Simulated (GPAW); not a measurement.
The Se K edge of atom 2 in TaSe2 (R3m), with 3 Ta at 2.61 Å (pyramidal, site symmetry 3m), was computed in 2 ways: excited-electron core hole (neutral cell) and no core hole. Program and functional: GPAW, LDA, without spin-orbit coupling, Gaussian full width 2.33 eV up to 4 eV, rising linearly to 3.5 eV at 25 eV; cells of 3 and 12 atoms (the run without a hole in the smaller).

Each run is counted from its own lowest empty level or Fermi level and scaled to a mean of 1 over its first 20 eV.

```
E (eV)  run 1  run 2
  -2.0   0.01   0.01
  -1.4   0.04   0.02
  -0.8   0.10   0.05
  -0.2   0.17   0.10
   0.4   0.23   0.22
   1.0   0.31   0.48
   1.6   0.53   0.92
   2.2   0.92   1.39
   2.8   1.36   1.65
   3.4   1.63   1.60
   4.0   1.65   1.36
   4.6   1.46   1.08
   5.2   1.18   0.85
   5.8   0.93   0.73
   6.4   0.79   0.73
   7.0   0.77   0.82
   7.6   0.82   0.95
   8.2   0.92   1.06
   8.8   1.01   1.13
   9.4   1.08   1.16
  10.0   1.13   1.18
  10.6   1.17   1.23
  11.2   1.23   1.31
  11.8   1.29   1.36
  12.4   1.34   1.35
  13.0   1.33   1.26
  13.6   1.26   1.12
  14.2   1.14   0.97
  14.8   1.01   0.85
  15.4   0.90   0.77
  16.0   0.82   0.73
  16.6   0.79   0.74
  17.2   0.78   0.77
  17.8   0.79   0.80
  18.4   0.80   0.82
  19.0   0.80   0.81
  19.6   0.80   0.80
  20.2   0.78   0.80
  20.8   0.78   0.81
  21.4   0.78   0.84
  22.0   0.79   0.88
  22.6   0.81   0.91
  23.2   0.82   0.93
  23.8   0.84   0.95
  24.4   0.86   0.97
  25.0   0.88   0.98
  25.6   0.90   0.99
  26.2   0.91   0.99
  26.8   0.90   0.97
  27.4   0.90   0.95
  28.0   0.89   0.93
  28.6   0.89   0.92
  29.2   0.88   0.92
  29.8   0.86   0.91
  30.4   0.85   0.92
  31.0   0.84   0.93
  31.6   0.84   0.94
```

Which run is which?

Run 1: no core hole (area from −2 to 6 eV 6.2, main maxima 3.8 eV (1.67), 12.6 eV (1.34) and 26.2 eV (0.91)). Run 2: excited-electron core hole (neutral cell) (area from −2 to 6 eV 6.2, main maxima 3.0 eV (1.66), 12.0 eV (1.37) and 25.6 eV (0.99)). With each curve scaled to its own mean, the area from −2 to 6 eV with the hole is 6.2 against 6.2, and the centre of weight from −1 to 20 eV moves by -0.2 eV (first and strongest maxima below 20 eV: 3.8 eV (1.67) and 12.6 eV (1.34) without the hole, 3.0 eV (1.66) and 12.0 eV (1.37) with it); the shape changes all the same, by 15 % r.m.s.

Measured cost of the runs behind these results (GPAW, LDA, TaSe2, cutoff 430 eV), all on 4 MPI ranks of Arm Neoverse V2, shared host:

| run | atoms | k-mesh | spectrum's k-mesh | empty bands | core hole | wall time |
| --- | --- | --- | --- | --- | --- | --- |
| SCF | 3 | 8×8×8 | – | – | – | 66 s |
| core-level spectrum | 3 | 11×11×11 | 9×9×9 | 50 | – | 5.6 min |
| core-level spectrum | 12 | 4×4×4 | 5×5×5 | 190 | XCH | 8.5 min |

[Banner, clock and machine lines of the logs are left out without a mark of their own.]

[Logs are printed without paths, hosts, clocks, repeated set-up lines and the standing remarks that a program may print on its own settings, such as how far it seeks lower states.]

[Hosts, paths, dates, database ids (printed as entryN), source tags and the programs' standing remarks are cut or masked in the printed files.]

[Lists of maxima count a maximum above −3 eV only where it reaches 4 % of the highest in the window and stands out from its surroundings by 2 % of it (1.5 % where it reaches 55 %); shoulders and weaker maxima are passed over, and of the rest the first, up to two pre-edge ones and the few strongest are named.]
